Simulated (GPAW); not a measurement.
Entries from a set of simulations; values are calculated unless marked as measured.

## Monolayer GeS, strain +3 %: surface electronic structure

The cell holds 4 atoms: 2 Ge and 2 S. Its edges and angles: a = 3.755 Å, b = 4.428 Å, c = 17.681 Å, α = 90.0°, β = 90.0°, γ = 90.0°. It derives from GeS. How the cell was made: sheets cut from a layered crystal; 1 sheet; biaxial strain (%): 3.; then relaxed. Regions: L1, 2 atoms (1 S and 1 Ge); L2, 2 atoms (1 Ge and 1 S). Vacuum lies along c.

* method: DFT, PBEsol, PAW datasets of GPAW, plane waves, scalar-relativistic
* program: GPAW 26.7.0
* settings of one run: cutoff 420 eV, 8×6×1 k-mesh, Fermi-Dirac occupations, smearing width 0.02 eV, gpaw pw, DOS method Gaussian, spectral half width 0.08 eV, supercell matrix ([1, 0, 0], [0, 1, 0], [0, 0, 1]), primitive lattice ([3.75538, 0.0, 0.0], [0.0, 4.42797, 0.0], [0.0, 0.0, 17.68104]) Å, weights of the smooth orbitals' Fourier coefficients, renormalised
* cost: 2 runs, 3.6 min in all on 2 MPI ranks of Intel Xeon at 2.80GHz (Skylake/Cascade Lake), shared host (the runs of this entry)
* notes: The affinity uses the Kohn–Sham gap, which is too small, so the true affinity is lower and the true ionisation potential usually higher.
* ionisation potential: 5.19 eV
* electron affinity (Kohn–Sham): 3.41 eV

The valence top of monolayer GeS, strain +3 % lies 5.19 eV below the vacuum and the lowest empty level 3.41 eV. The gap on the path is indirect, from Γ to a point between X and Γ.

[Hosts, paths, dates, database ids (printed as entryN), source tags and the programs' standing remarks are cut or masked in the printed files.]

[Maps of the electrostatic potential energy from the unnamed code leave out the sawtooth potential of an applied field or a dipole correction, so their vacuum need not be flat; work functions include it.]
